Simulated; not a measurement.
# Angle-resolved view of trilayer T-CdBr2, part 3 of 3

How far below the vacuum do the levels of trilayer T-CdBr2 lie, and where along the normal do they sit?

DFT, PBEsol, plane-wave PAW, default files, scalar-relativistic (the session's first sound run).

So far, ionisation potential, upper face (eV): step 3 (relaxing the atoms) 7.10.

## 4. Bands by layer (continued)

Regions along c: top from 20.5 to 26.9 Å, middle from 12.9 to 17.6 Å.

States with weight above 0.08 nearest the zero at K of the zone, within the window kept, -3.9 to 6.4 eV (levels that the program groups as degenerate share a row):

```csv
E (eV),"weight, total","weight, top","weight, middle"
-2.58,2.00,0.19,1.07
-2.55,1.00,0.24,0.27
-2.37,1.00,0.38,0.02
-2.35,2.00,0.41,0.39
-2.04,2.00,0.44,0.37
-2.03,1.00,0.17,0.61
-0.67,2.00,0.36,0.79
-0.58,1.00,0.27,0.02
-0.50,1.00,0.25,0.06
-0.42,2.00,0.34,0.79
```

States with weight above 0.08 nearest the zero at Γ of the zone, within the window kept, -3.9 to 6.4 eV (levels that the program groups as degenerate share a row):

```
E (eV)  weight, total  weight, top  weight, middle
 -1.43           1.00         0.18            0.33
 -0.87           1.00         0.29            0.04
 -0.66           2.00         0.13            1.19
 -0.57           2.00         0.45            0.05
 -0.50           2.00         0.38            0.68
 -0.33           1.00         0.15            0.38
 -0.16           2.00         0.34            1.07
 -0.07           2.00         0.59            0.03
 -0.03           2.00         0.31            0.78
  2.92           1.00         0.18            0.36
```

States with weight above 0.08 nearest the zero at M of the zone, within the window kept, -3.9 to 6.4 eV (levels that the program groups as degenerate share a row):

| E (eV) | weight, total | weight, top | weight, middle |
| --- | --- | --- | --- |
| -1.59 | 1.00 | 0.29 | 0.02 |
| -1.54 | 1.00 | 0.27 | 0.01 |
| -1.45 | 1.00 | 0.20 | 0.36 |
| -1.38 | 1.00 | 0.15 | 0.39 |
| -0.76 | 1.00 | 0.19 | 0.37 |
| -0.39 | 1.00 | 0.31 | 0.02 |
| -0.38 | 1.00 | 0.16 | 0.49 |
| -0.22 | 1.00 | 0.28 | 0.01 |
| -0.09 | 1.00 | 0.14 | 0.44 |
| -0.06 | 1.00 | 0.15 | 0.40 |

The largest force component on a free atom is 0.051 eV/Å, a little over the usual target of 0.03 eV/Å.

## 5. With spin–orbit coupling

This step: DFT, PBEsol, plane-wave PAW, default files, with spin-orbit coupling.

Spin–orbit coupling splits and shifts levels of heavy atoms, so the bands are solved again with spinors.

Contents of input.yaml:

```yaml
crystal:
  lattice:
    - [3.95, 0.0, 0.0]
    - [-1.975, 3.420800345, 0.0]
    - [0.0, 0.0, 30.5583333332]
  atoms:
    - { symbol: Br, position: [0.6666666667, 0.3333333333, 0.7486022042] }
    - { symbol: Cd, position: [0.0, 0.0, 0.6976734626] }
    - { symbol: Br, position: [0.3333333333, 0.6666666667, 0.647062384] }
    - { symbol: Br, position: [0.0, 0.0, 0.5505669793] }
    - { symbol: Cd, position: [0.3333333333, 0.6666666667, 0.5] }
    - { symbol: Br, position: [0.6666666667, 0.3333333333, 0.4494330207] }
    - { symbol: Br, position: [0.3333333333, 0.6666666667, 0.352937616] }
    - { symbol: Cd, position: [0.6666666667, 0.3333333333, 0.3023265374] }
    - { symbol: Br, position: [0.0, 0.0, 0.2513977958] }
kpoints:
  mp_grid: { grid: [12, 12, 1] }
  band_path:
    path:
      - [0.3333333333333, 0.3333333333333, 0.0]
      - [0.0, 0.0, 0.0]
      - [0.5, 0.0, 0.0]
      - [0.3333333333333, 0.3333333333333, 0.0]
    npoints: 20
scf:
  occupations: { method: fermi_dirac, width: 0.02 }
  n_extra_bands: 28
hamiltonian:
  xc: pbesol
  pseudopotentials: { kind: paw_fr }
output:
  forces: true
  write_potential: true
  volumetric_format: []
  fatbands: true
magnetization:
  noncollinear: true
  spin_orbit: true
```

On the command line:

```sh
> dft run input.yaml --threads 4 --pin off --max-ram 12288MiB --backend cpu --events-out ev --progress --plain --runs-dir out
```

Numbers of over 12 decimals in the logs are rounded to 6 here.

The log of the run:

```text
[...]
non-collinear run that drives no moment, with spin-orbit: no starting moment large enough to seed its density (crystal.atoms[].spin), no starting occupations that ask for one, no magnetisation constraint and no magnetic field, so the semilocal B_xc is pinned to zero
Crystal: 9 atoms, lattice volume = 412.909 Å³
Basis set: ecut = 420 eV, 8179 PW (Γ), exchange–correlation on 54×54×432 points (8 copies of the dense FFT grid, shifted against one another)
Bands: 130, of which v1, the nominal top of the filled ones, is band 102 counted from 1 (101 counted from 0)
Symmetry: 12 space group operations + 12 with time reversal
[...]
k-points: 19 of 144
Projection manifold: j_resolved (fully-relativistic pseudo-atomic orbitals)
[...]
SCF iter   1: F=—  HF=-40990.016974 eV  |F-HF|=—  |Δ(HF+E_count)|=         —  Δρ=2.00e-2  dr2=4.00e0  dr2_m=0.00e0 (ungated)  ethr=3.10e-3  |M|=0.00e0 ∫|m|=0.00e0 μB  |m|>n=0.0e0 m-floor=0.0e0 τ_xc=0.0e0  β_m=0.30  ⟨swp⟩=10.9  Hψ=6962  notcnv=0  defer=132
[...]
spin=Noncollinear: Resta preconditioning applied to the charge; magnetization (m_x, m_y, m_z) channels mix plain (no charge-response kernel on spin).
SCF iter   2: F=—  HF=-40989.094733 eV  |F-HF|=—  |Δ(HF+E_count)|=   9.22e-1  Δρ=1.25e-2  dr2=1.31e0  dr2_m=0.00e0 (ungated)  ethr=3.10e-3  |M|=0.00e0 ∫|m|=0.00e0 μB  |m|>n=0.0e0 m-floor=0.0e0 τ_xc=0.0e0  β_m=0.50  ⟨swp⟩=2.0  Hψ=1482  notcnv=0  defer=412
[...]
SCF iter   9: F=-40988.711160 eV  HF=-40988.711160 eV  |F-HF|=5.48e-9  |Δ(HF+E_count)|=   3.00e-9  Δρ=9.18e-7  dr2=4.82e-9  dr2_m=0.00e0 (ungated)  ethr=9.80e-11  |M|=0.00e0 ∫|m|=0.00e0 μB  |m|>n=0.0e0 m-floor=0.0e0 τ_xc=0.0e0  ⟨swp⟩=20.8  Hψ=10785  notcnv=0
SCF 1 converged in 9 iterations: F = -40988.711160 eV  dr2 = 4.82e-9
[...]
SCF converged after 9 iterations
Magnetization: |M| = 0.0000 μB,  M = (+0.0000, +0.0000, +0.0000) μB
Absolute magnetization: 0.0000 μB (∫|m|)
  site 0: m = (+0.0000, +0.0000, +0.0000) μB, |m| = 0.0000 μB  (R = 1.14 Å)
  site 1: m = (+0.0000, +0.0000, +0.0000) μB, |m| = 0.0000 μB  (R = 1.14 Å)
  site 2: m = (+0.0000, +0.0000, +0.0000) μB, |m| = 0.0000 μB  (R = 1.14 Å)
  site 3: m = (+0.0000, +0.0000, +0.0000) μB, |m| = 0.0000 μB  (R = 1.14 Å)
  site 4: m = (+0.0000, +0.0000, +0.0000) μB, |m| = 0.0000 μB  (R = 1.14 Å)
  site 5: m = (+0.0000, +0.0000, +0.0000) μB, |m| = 0.0000 μB  (R = 1.14 Å)
  site 6: m = (+0.0000, +0.0000, +0.0000) μB, |m| = 0.0000 μB  (R = 1.14 Å)
  site 7: m = (+0.0000, +0.0000, +0.0000) μB, |m| = 0.0000 μB  (R = 1.14 Å)
  site 8: m = (+0.0000, +0.0000, +0.0000) μB, |m| = 0.0000 μB  (R = 1.14 Å)
Free energy (F): -40988.711160 eV
[...]
Internal energy: -40988.711160 eV  (E = F + TS)
E sigma→0 (E₀):  -40988.711160 eV
Fermi energy:    1.524680 eV
[...]
--- Forces (eV/Å), atoms counted from 1 ---
  atom   1  Br     0.00000000     0.00000000     0.05140134
  atom   2  Cd     0.00000000     0.00000000     0.05053653
  atom   3  Br    -0.00000000    -0.00000000     0.02726834
  atom   4  Br     0.00000000     0.00000000    -0.00936604
  atom   5  Cd     0.00000000     0.00000000     0.00000000
  atom   6  Br    -0.00000000    -0.00000000     0.00936604
  atom   7  Br    -0.00000000     0.00000000    -0.02726834
  atom   8  Cd    -0.00000000    -0.00000000    -0.05053653
  atom   9  Br     0.00000000    -0.00000000    -0.05140134
  max |Σ_I F_I| component: 5.55e-17 eV/Å
--- Band table (eV; the first three rows and the last of 19) ---
  k-point 0: bands = [... 98 lower, 0.0726, 0.0726, 0.1167, 0.1167, 2.9129, 2.9129, 3.4003, 3.4003, ... 24 higher]
  k-point 1: bands = [... 98 lower, -0.0198, -0.0198, 0.0265, 0.0265, 3.2094, 3.2094, 3.6131, 3.6131, ... 24 higher]
  k-point 2: bands = [... 98 lower, -0.0415, -0.0415, 0.0050, 0.0050, 3.8050, 3.8050, 4.0288, 4.0288, ... 24 higher]
  k-point 18: bands = [... 98 lower, -0.4241, -0.4241, -0.4188, -0.4188, 4.4263, 4.4263, 4.4285, 4.4285, ... 24 higher]
```

Run time: 9.7 min. Hardware: 4 threads of Arm Neoverse V1, shared host; peak memory 4.4 GiB; 39 min of CPU time.

This step gave:

```
free energy                                                         : -40988.7112 eV
Fermi energy                                                        : 1.525 eV
gap on the k-mesh                                                   : 2.796 eV
gap on the path                                                     : 2.796 eV
least direct gap on the path                                        : 2.796 eV
valence top on path                                                 : 0 eV
ionisation potential, upper face                                    : 6.969 eV
upper vacuum level less the lowest empty level (Kohn–Sham affinity) : 4.173 eV
ionisation potential, lower face                                    : 6.969 eV
```

Electronic bands along the path, in eV, zero at the valence-band maximum; v1 is the highest filled band, c1 the lowest empty one:

```csv
point,v4,v3,v2,v1,c1,c2
K,-0.54,-0.54,-0.54,-0.54,4.31,4.31
halfway,-0.31,-0.31,-0.10,-0.10,4.19,4.19
Γ,-0.04,-0.04,0.00,0.00,2.80,2.80
halfway,-0.18,-0.18,-0.08,-0.08,4.04,4.04
M,-0.26,-0.26,-0.04,-0.04,3.31,3.31
halfway,-0.35,-0.35,-0.26,-0.26,3.79,3.79
K,-0.54,-0.54,-0.54,-0.54,4.31,4.31
```

Side by side:

```csv
quantity,this run,base run,difference
"ionisation potential, upper face (eV)",6.969,7.1015,-0.132
upper vacuum level less the lowest empty level (Kohn–Sham affinity) (eV),4.1729,4.181,-0.00810
gap on the k-mesh (eV),2.7961,2.9205,-0.124
```

The two runs differ clearly in the gap on the k-mesh: 2.80 eV against 2.92 eV.

## 6. Summary of results

```
ionisation potential                                                         : 7.10 eV
electron affinity (Kohn–Sham)                                                : 4.18 eV
Cd 4d centre of the filled part above −10 eV, from the plotted curve, middle : -6.62 eV
```

What this shows: The valence top of trilayer T-CdBr2 lies 7.10 eV below the vacuum and the lowest empty level 4.18 eV without spin–orbit coupling (6.97 and 4.17 eV with it). The gap on the path is indirect, from a point between K and Γ to Γ; with spin–orbit coupling it is direct at Γ, 2.80 eV. The scalar-relativistic gap is 0.18 eV wider than in the crystal as given, the usual direction, since the bands that disperse along the stacking narrow in few sheets; relaxation of the sheet may add to it. At 21.2 eV the valence spectrum has its highest listed peaks within 10.8 eV at 0.4 eV (Br 4p), 1.5 eV (Br 4p), 3.6 eV (Br 4p) and 6.8 eV (Cd 4d). At 1486.7 eV the valence spectrum has its highest listed peak within 13 eV at 6.8 eV (Cd 4d). The shell named is the one with most of the intensity, cross sections included, not always the one with most states there. In the main run, from 1486.7 eV towards hard X-rays the Br 4s share grows by 40 points, as its cross section falls more slowly with photon energy than those of the shells it gains on. With spin-orbit coupling on, the ionisation potential moves from 7.10 to 6.97 eV. The in-plane lattice is the parent's, not this functional's own, and band edges are sensitive to such strain. Semilocal functionals put filled localised shells such as Cd 4d too near the top of the filled states. The affinity uses the Kohn–Sham gap, which is too small, so the true affinity is lower and the true ionisation potential usually higher.

[Logs are printed without paths, hosts, clocks, repeated set-up lines and the standing remarks that a program may print on its own settings, such as how far it seeks lower states.]

[Hosts, paths, dates, database ids (printed as entryN), source tags and the programs' standing remarks are cut or masked in the printed files.]

[Maps of the electrostatic potential energy from the program leave out the sawtooth potential of an applied field or a dipole correction, so their vacuum need not be flat; work functions include it.]
